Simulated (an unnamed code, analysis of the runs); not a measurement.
# A homologous series of junctions, from (CH2)2 chain with thiolate ends, between Au (111) faces with adatoms, part 3 of 5

Aim: the decay constant of the conductance with molecular length.

The experiment to be reproduced. Decay constants of alkanedithiols on gold were reported as 0.8 ± 0.08, 0.83 ± 0.04 and 0.94 ± 0.06 per Å by different methods (as cited by Venkataraman et al., Nano Lett. (2006), arXiv:cond-mat/0603281).

unnamed code; DFT PBE, plane waves, PAW; relaxation of a junction, electrodes held but for their tips (the session's first sound run).

So far, conductance of the junction (G₀): step 3 (transmission, 82 atoms, molecule alkane C2, thiolate ends …) 0.235.

### 5. Relaxing the junction, 88 atoms, molecule alkane C4, thiolate ends, units 4

This step: DFT PBE, plane waves, PAW; relaxation of a junction, electrodes held but for their tips (unnamed code).

System of this step: (CH2)4 chain with thiolate ends, between Au (111) faces with adatoms. The cell holds 88 atoms: 74 Au, 2 S, 4 C and 8 H. Cell: a = 8.825 Å, b = 8.825 Å, c = 31.084 Å, α = 90.0°, β = 90.0°, γ = 60.0°. Electrodes: Au (111) 3x3 face with an adatom; the apex atoms were set 9.805 Å apart; the free molecule is SCCCCS. Regions: lower lead, 37 atoms (37 Au); bridge, 14 atoms (2 S, 4 C and 8 H); upper lead, 37 atoms (37 Au). The structure is stacked along c, and the current runs across the ab planes.

The bridge and the electrodes' tips relax, while 72 atoms stay at the lead's spacing, so that the ends still repeat as a lead.

input.yaml

```yaml
crystal:
  lattice:
    - [8.8246926292, 0.0, 0.0]
    - [4.4123463146, 7.6424079975, 0.0]
    - [0.0, 0.0, 31.0844896299]
  atoms:
    - { symbol: Au, position: [0.722222222, 0.722222222, 0.0] }
    - { symbol: Au, position: [0.722222222, 0.055555556, 0.0] }
    - { symbol: Au, position: [0.722222222, 0.388888889, 0.0] }
    - { symbol: Au, position: [0.055555556, 0.722222222, 0.0] }
    - { symbol: Au, position: [0.055555556, 0.055555556, 0.0] }
    - { symbol: Au, position: [0.055555556, 0.388888889, 0.0] }
    - { symbol: Au, position: [0.388888889, 0.722222222, 0.0] }
    - { symbol: Au, position: [0.388888889, 0.055555556, 0.0] }
    - { symbol: Au, position: [0.388888889, 0.388888889, 0.0] }
    - { symbol: Au, position: [0.833333333, 0.833333333, 0.077266095] }
    - { symbol: Au, position: [0.833333333, 0.166666667, 0.077266095] }
    - { symbol: Au, position: [0.833333333, 0.5, 0.077266095] }
    - { symbol: Au, position: [0.166666667, 0.833333333, 0.077266095] }
    - { symbol: Au, position: [0.166666667, 0.166666667, 0.077266095] }
    - { symbol: Au, position: [0.166666667, 0.5, 0.077266095] }
    - { symbol: Au, position: [0.5, 0.833333333, 0.077266095] }
    - { symbol: Au, position: [0.5, 0.166666667, 0.077266095] }
    - { symbol: Au, position: [0.5, 0.5, 0.077266095] }
    - { symbol: Au, position: [0.944444444, 0.944444444, 0.154532189] }
    - { symbol: Au, position: [0.944444444, 0.277777778, 0.154532189] }
    - { symbol: Au, position: [0.944444444, 0.611111111, 0.154532189] }
    - { symbol: Au, position: [0.277777778, 0.944444444, 0.154532189] }
    - { symbol: Au, position: [0.277777778, 0.277777778, 0.154532189] }
    - { symbol: Au, position: [0.277777778, 0.611111111, 0.154532189] }
    - { symbol: Au, position: [0.611111111, 0.944444444, 0.154532189] }
    - { symbol: Au, position: [0.611111111, 0.277777778, 0.154532189] }
    - { symbol: Au, position: [0.611111111, 0.611111111, 0.154532189] }
    - { symbol: Au, position: [0.055555556, 0.055555556, 0.231798284] }
    - { symbol: Au, position: [0.055555556, 0.388888889, 0.231798284] }
    - { symbol: Au, position: [0.055555556, 0.722222222, 0.231798284] }
    - { symbol: Au, position: [0.388888889, 0.055555556, 0.231798284] }
    - { symbol: Au, position: [0.388888889, 0.388888889, 0.231798284] }
    - { symbol: Au, position: [0.388888889, 0.722222222, 0.231798284] }
    - { symbol: Au, position: [0.722222222, 0.055555556, 0.231798284] }
    - { symbol: Au, position: [0.722222222, 0.388888889, 0.231798284] }
    - { symbol: Au, position: [0.722222222, 0.722222222, 0.231798284] }
    - { symbol: Au, position: [0.5, 0.5, 0.303655752] }
    - { symbol: S, position: [0.583803433, 0.563111426, 0.369110192] }
    - { symbol: C, position: [0.43934202, 0.522130042, 0.402512521] }
    - { symbol: C, position: [0.46510299, 0.547825771, 0.449967195] }
    - { symbol: C, position: [0.339501764, 0.518571328, 0.478227656] }
    - { symbol: C, position: [0.352565787, 0.550131374, 0.526081031] }
    - { symbol: S, position: [0.55610274, 0.383474409, 0.549966237] }
    - { symbol: H, position: [0.304291308, 0.611782554, 0.392598923] }
    - { symbol: H, position: [0.467295443, 0.388265398, 0.396628288] }
    - { symbol: H, position: [0.60086279, 0.456657793, 0.459232691] }
    - { symbol: H, position: [0.441322263, 0.680876788, 0.4553537] }
    - { symbol: H, position: [0.360470475, 0.386394672, 0.473123823] }
    - { symbol: H, position: [0.205034898, 0.609613802, 0.467821117] }
    - { symbol: H, position: [0.245116916, 0.549002616, 0.543405823] }
    - { symbol: H, position: [0.340653827, 0.678391106, 0.531200127] }
    - { symbol: Au, position: [0.5, 0.5, 0.619078153] }
    - { symbol: Au, position: [0.277777778, 0.277777778, 0.690935621] }
    - { symbol: Au, position: [0.277777778, 0.611111111, 0.690935621] }
    - { symbol: Au, position: [0.277777778, 0.944444444, 0.690935621] }
    - { symbol: Au, position: [0.611111111, 0.277777778, 0.690935621] }
    - { symbol: Au, position: [0.611111111, 0.611111111, 0.690935621] }
    - { symbol: Au, position: [0.611111111, 0.944444444, 0.690935621] }
    - { symbol: Au, position: [0.944444444, 0.277777778, 0.690935621] }
    - { symbol: Au, position: [0.944444444, 0.611111111, 0.690935621] }
    - { symbol: Au, position: [0.944444444, 0.944444444, 0.690935621] }
    - { symbol: Au, position: [0.388888889, 0.388888889, 0.768201716] }
    - { symbol: Au, position: [0.388888889, 0.722222222, 0.768201716] }
    - { symbol: Au, position: [0.388888889, 0.055555556, 0.768201716] }
    - { symbol: Au, position: [0.722222222, 0.388888889, 0.768201716] }
    - { symbol: Au, position: [0.722222222, 0.722222222, 0.768201716] }
    - { symbol: Au, position: [0.722222222, 0.055555556, 0.768201716] }
    - { symbol: Au, position: [0.055555556, 0.388888889, 0.768201716] }
    - { symbol: Au, position: [0.055555556, 0.722222222, 0.768201716] }
    - { symbol: Au, position: [0.055555556, 0.055555556, 0.768201716] }
    - { symbol: Au, position: [0.5, 0.5, 0.845467811] }
    - { symbol: Au, position: [0.5, 0.833333333, 0.845467811] }
    - { symbol: Au, position: [0.5, 0.166666667, 0.845467811] }
    - { symbol: Au, position: [0.833333333, 0.5, 0.845467811] }
    - { symbol: Au, position: [0.833333333, 0.833333333, 0.845467811] }
    - { symbol: Au, position: [0.833333333, 0.166666667, 0.845467811] }
    - { symbol: Au, position: [0.166666667, 0.5, 0.845467811] }
    - { symbol: Au, position: [0.166666667, 0.833333333, 0.845467811] }
    - { symbol: Au, position: [0.166666667, 0.166666667, 0.845467811] }
    - { symbol: Au, position: [0.611111111, 0.611111111, 0.922733905] }
    - { symbol: Au, position: [0.611111111, 0.944444444, 0.922733905] }
    - { symbol: Au, position: [0.611111111, 0.277777778, 0.922733905] }
    - { symbol: Au, position: [0.944444444, 0.611111111, 0.922733905] }
    - { symbol: Au, position: [0.944444444, 0.944444444, 0.922733905] }
    - { symbol: Au, position: [0.944444444, 0.277777778, 0.922733905] }
    - { symbol: Au, position: [0.277777778, 0.611111111, 0.922733905] }
    - { symbol: Au, position: [0.277777778, 0.944444444, 0.922733905] }
    - { symbol: Au, position: [0.277777778, 0.277777778, 0.922733905] }
kpoints:
  mp_grid: { grid: [2, 2, 1] }
scf:
  occupations: { method: fermi_dirac, width: 0.1 }
hamiltonian:
  xc: pbe
relax:
  constraints:
    - { sites: [0, 1, 2, 3, 4, 5, 6, 7, 8, 9, 10, 11, 12, 13, 14, 15, 16, 17, 18, 19, 20, 21, 22, 23, 24, 25, 26, 27, 28, 29, 30, 31, 32, 33, 34, 35, 52, 53, 54, 55, 56, 57, 58, 59, 60, 61, 62, 63, 64, 65, 66, 67, 68, 69, 70, 71, 72, 73, 74, 75, 76, 77, 78, 79, 80, 81, 82, 83, 84, 85, 86, 87] }
  f_tol: 0.05
  max_steps: 35
```

Run with:

```console
$ dft run input.yaml --threads 16 --pin off --max-ram 61440MiB --backend cuda --events-out ev --progress --plain --runs-dir out --max-vram 78GiB
```

Numbers of over 12 decimals in the logs are rounded to 6 here.

Output:

```text
[...]
Crystal: 88 atoms, lattice volume = 2096.397 Å³
Basis set: ecut = 420 eV, 40957 PW (Γ), exchange–correlation on 120×120×432 points (8 copies of the dense FFT grid, shifted against one another)
Bands: 866, of which v1, the nominal top of the filled ones, is band 721 counted from 1 (720 counted from 0)
Symmetry: 1 space group operations
[...]
k-points: 4
[...]
- { symbol: H, position: [0.525843, 0.472908, 0.461961] }
    - { symbol: H, position: [0.452528, 0.695657, 0.451574] }
    - { symbol: H, position: [0.217973, 0.548233, 0.481040] }
    - { symbol: H, position: [0.144695, 0.772060, 0.471410] }
    - { symbol: H, position: [0.186299, 0.713718, 0.548937] }
    - { symbol: H, position: [0.341977, 0.770477, 0.530051] }
[...]
- { symbol: Au, position: [0.944444, 0.277778, 0.922734] }
    - { symbol: Au, position: [0.277777778, 0.611111, 0.922734] }
    - { symbol: Au, position: [0.277778, 0.944444, 0.922734] }
    - { symbol: Au, position: [0.277777778, 0.277778, 0.922734] }
```

Elapsed: 41 s, on 1 × NVIDIA GB200 with 16 threads of Arm Neoverse V2, shared host; peak memory 1.8 GiB.

Step by step:

| step | energy less that of the first step (eV) | largest force component (eV/Å) |
| --- | --- | --- |
| 1 | 0.0000 | 0.6746 |
| 2 | -0.0673 | 1.0842 |
| 3 | -0.1756 | 0.2557 |
| 4 | -0.2102 | 0.0727 |
| 5 | -0.2333 | 0.1023 |
| 6 | -0.2422 | 0.1001 |
| 7 | -0.2455 | 0.0854 |
| 8 | -0.2479 | 0.0632 |
| 9 | -0.2492 | 0.0743 |
| 10 | -0.2498 | 0.1437 |
| 11 | -0.2514 | 0.0989 |
| 12 | -0.2532 | 0.0272 |
| 13 | -0.2532 | 0.0271 |
| 14 | -0.2550 | 0.0788 |
| 15 | -0.2561 | 0.0570 |
| 16 | -0.2586 | 0.0427 |
| 17 | -0.2599 | 0.0865 |
| 18 | -0.2609 | 0.0654 |
| 19 | -0.2622 | 0.0476 |
| 20 | -0.2632 | 0.0590 |
| 21 | -0.2642 | 0.0472 |

The atoms that moved most (Å):

```
atom      dx      dy      dz  length
 H48  -0.543   1.237   0.246   1.373
 H50   0.208   1.259   0.172   1.287
 H49   0.184   1.241   0.112   1.260
 H45  -0.896   0.692   0.207   1.151
 C41  -0.143   0.987   0.113   1.003
 C42   0.082   0.928   0.066   0.934
 H51   0.418   0.704  -0.036   0.819
 S38  -0.478  -0.595   0.099   0.770
```

The largest force component on a free atom ends at 0.047 eV/Å, under the limit of 0.05. The apex atoms end 9.91 Å apart, and their nearest bridge atoms lie at 2.27 Å (Au–S) and 2.27 Å (Au–S).

### 6. Transmission, 88 atoms, molecule alkane C4, thiolate ends, units 4

This step: DFT PBE, plane waves, PAW; transmission of a junction between electrodes (unnamed code).

The transmission is computed for this geometry in the same way.

Changes to input.yaml since step 5:

```diff
@@ -42,18 +42,18 @@
     - { symbol: Au, position: [0.722222222, 0.722222222, 0.231798284] }
-    - { symbol: Au, position: [0.5, 0.5, 0.303655752] }
-    - { symbol: S, position: [0.583803433, 0.563111426, 0.369110192] }
-    - { symbol: C, position: [0.43934202, 0.522130042, 0.402512521] }
-    - { symbol: C, position: [0.46510299, 0.547825771, 0.449967195] }
-    - { symbol: C, position: [0.339501764, 0.518571328, 0.478227656] }
-    - { symbol: C, position: [0.352565787, 0.550131374, 0.526081031] }
-    - { symbol: S, position: [0.55610274, 0.383474409, 0.549966237] }
-    - { symbol: H, position: [0.304291308, 0.611782554, 0.392598923] }
-    - { symbol: H, position: [0.467295443, 0.388265398, 0.396628288] }
-    - { symbol: H, position: [0.60086279, 0.456657793, 0.459232691] }
-    - { symbol: H, position: [0.441322263, 0.680876788, 0.4553537] }
-    - { symbol: H, position: [0.360470475, 0.386394672, 0.473123823] }
-    - { symbol: H, position: [0.205034898, 0.609613802, 0.467821117] }
-    - { symbol: H, position: [0.245116916, 0.549002616, 0.543405823] }
-    - { symbol: H, position: [0.340653827, 0.678391106, 0.531200127] }
-    - { symbol: Au, position: [0.5, 0.5, 0.619078153] }
+    - { symbol: Au, position: [0.4922676972, 0.5049023507, 0.3019932257] }
+    - { symbol: S, position: [0.5685743321, 0.4852065232, 0.372284496] }
+    - { symbol: C, position: [0.3682722847, 0.5723351462, 0.4046940641] }
+    - { symbol: C, position: [0.4121284243, 0.5959265208, 0.4508550403] }
+    - { symbol: C, position: [0.2587707714, 0.6476623255, 0.4818513341] }
+    - { symbol: C, position: [0.3012038024, 0.6715215736, 0.5282098621] }
+    - { symbol: S, position: [0.4803185896, 0.4631499931, 0.5492592445] }
+    - { symbol: H, position: [0.2673441672, 0.6968837498, 0.3908800924] }
+    - { symbol: H, position: [0.3204545499, 0.4788061338, 0.4032854645] }
+    - { symbol: H, position: [0.5258429489, 0.4729082292, 0.461960605] }
+    - { symbol: H, position: [0.4525283215, 0.6956573986, 0.4515741882] }
+    - { symbol: H, position: [0.217972527, 0.5482334313, 0.481039845] }
+    - { symbol: H, position: [0.1446950834, 0.7720601159, 0.4714099398] }
+    - { symbol: H, position: [0.1862987809, 0.7137180836, 0.5489366483] }
+    - { symbol: H, position: [0.3419767733, 0.7704768578, 0.530051023] }
+    - { symbol: Au, position: [0.4981936607, 0.5061982002, 0.620639778] }
     - { symbol: Au, position: [0.277777778, 0.277777778, 0.690935621] }
@@ -95,3 +95,3 @@
 kpoints:
-  mp_grid: { grid: [2, 2, 1] }
+  mp_grid: { grid: [4, 4, 1] }
 scf:
@@ -100,6 +100,7 @@
   xc: pbe
-relax:
-  constraints:
-    - { sites: [0, 1, 2, 3, 4, 5, 6, 7, 8, 9, 10, 11, 12, 13, 14, 15, 16, 17, 18, 19, 20, 21, 22, 23, 24, 25, 26, 27, 28, 29, 30, 31, 32, 33, 34, 35, 52, 53, 54, 55, 56, 57, 58, 59, 60, 61, 62, 63, 64, 65, 66, 67, 68, 69, 70, 71, 72, 73, 74, 75, 76, 77, 78, 79, 80, 81, 82, 83, 84, 85, 86, 87] }
-  f_tol: 0.05
-  max_steps: 35
+output:
+  transmission: { leads: [[79, 0]], e_range: [-0.7, 0.7], de: 0.035, kmesh: [4, 4] }
+  dos: { projected: true, e_range: [-5, 4] }
+  write_potential: true
+  write_density: true
+  volumetric_format: npy
```

Output:

```text
[...]
Crystal: 88 atoms, lattice volume = 2096.397 Å³
Basis set: ecut = 420 eV, 40957 PW (Γ)
Bands: 866, of which v1, the nominal top of the filled ones, is band 721 counted from 1 (720 counted from 0)
Symmetry: 1 space group operations
[...]
k-points: 10 of 16 (time reversal used)
[...]
transmission: 432 of 480 steps passed
[...]
SCF converged after 11 iterations
[...]
--- Transmission ---
  basis      : 595 plane waves across, 48 finite elements along
  points     : 10, standing for a mesh of 4 x 4
  on the GPU : 10 of these points
[...]
filled         : 4.7 meV over the level at which it is neutral
    channels       : 7.687500e0 a spin
[...]
junction   : crystal 0 to crystal 0, -0.50 to 28.18 Å
    transmission   : 1.050925e-3 a spin
[...]
resistance     : 7.1681e0 Ω µm² beyond half of each lead's own
```

Run time: 4.4 min. Hardware: 1 × NVIDIA GB200 with 16 threads; peak memory 18 GiB.

Table of transmission, one spin by energy, zero at the Fermi level:

energy (eV), transmission, one spin and a bar:
```
   -0.700     0.0041 ######
   -0.665     0.0042 #######
   -0.630     0.0044 #######
   -0.595     0.0049 ########
   -0.560     0.0057 #########
   -0.525     0.0070 ###########
   -0.490     0.0094 ###############
   -0.420     0.0176 #############################
   -0.385     0.0184 ##############################
   -0.350     0.0148 ########################
   -0.315     0.0103 #################
   -0.280     0.0070 ###########
   -0.245     0.0050 ########
   -0.210     0.0039 ######
   -0.175     0.0041 ######
   -0.140     0.0178 #############################
   -0.105     0.0028 ####
   -0.070     0.0015 ##
   -0.035     0.0012 ##
    0.000     0.0011 #
    0.035     0.0009 #
    0.070     0.0010 #
    0.105     0.0008 #
    0.140     0.0007 #
    0.175     0.0006 #
    0.210     0.0005 #
    0.245     0.0005 #
    0.280     0.0006 #
    0.315     0.0008 #
    0.350     0.0020 ###
    0.385     0.0065 ##########
    0.420     0.0008 #
    0.490     0.0002 
    0.525     0.0002 
    0.560     0.0002 
    0.595     0.0002 
    0.630     0.0002 
    0.665     0.0002 
    0.700     0.0002
```

The conductance is 0.00121 G₀. The conductance is 0.0052 times that of the last run that gave one. This chain holds gauche bonds, so it is not the stretched conformer. The lead's Hamiltonian steps by 23.5 meV, which the program lets pass, though it counts in the error estimate. The largest term of the program's error estimate is 100 %, from the steps of its leads' Hamiltonians or their offsets.

### 7. Conductance and thermopower from T(E), 88 atoms

This step: Landauer integrals over the computed T(E), interpolated linearly between its energies (analysis of the runs above).

The thermopower is 71.5 μV/K. The Lorenz ratio is 1.62, where the Wiedemann-Franz law gives 1. These values rest on a semilocal level alignment and on the mesh across the current. Moving the level by up to 0.1 eV either way gives 29 to 122 μV/K.

(Part 3 of 5 ends here.)

[Logs are printed without paths, hosts, clocks, repeated set-up lines and the standing remarks that a program may print on its own settings, such as how far it seeks lower states.]

[Hosts, paths, dates, database ids (printed as entryN), source tags and the programs' standing remarks are cut or masked in the printed files.]
